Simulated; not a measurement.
Computed results, one entry a study.

```json
{"subject": "Lattice dynamics of YN (P6_3/mmc)", "lattice_ang": [[3.9896, -0.0, 0.0], [-1.9948, 3.4551, 0.0], [0.0, 0.0, 4.8654]], "atoms": [["Y", 0.3333, 0.6667, 0.75], ["Y", 0.6667, 0.3333, 0.25], ["N", 0.3333, 0.6667, 0.25], ["N", 0.6667, 0.3333, 0.75]], "method": "DFT PBEsol, scalar-relativistic, plane waves, PseudoDojo norm-conserving pseudopotentials", "program": "unnamed code", "settings_of_one_run": "cutoff 1142.88 eV, 6×6×6 k-mesh, fixed occupations", "cost": "4 runs, 60 min in all on 4 threads of Arm Neoverse N1, shared host (the runs of this entry)", "notes": "These are harmonic frequencies at zero temperature: anharmonic shifts, linewidths and thermal expansion are left out.", "results": {"space_group_after_relaxation_within_0p01_a": "P6_3/mmc", "volume_per_atom": "16.8 Å³", "gap_on_the_k_mesh": "0.613 eV", "highest_optical_mode_at_the_zone_centre_no_lo_to_term": "438 cm⁻¹", "lowest_optical_zone_centre_mode": "118 cm⁻¹", "imaginary_modes_at_gamma_the_only_wavevector_solved": "none"}}
```

[Logs are printed without paths, hosts, clocks, repeated set-up lines and the standing remarks that a program may print on its own settings, such as how far it seeks lower states.]

[Hosts, paths, dates, database ids (printed as entryN), source tags and the programs' standing remarks are cut or masked in the printed files.]
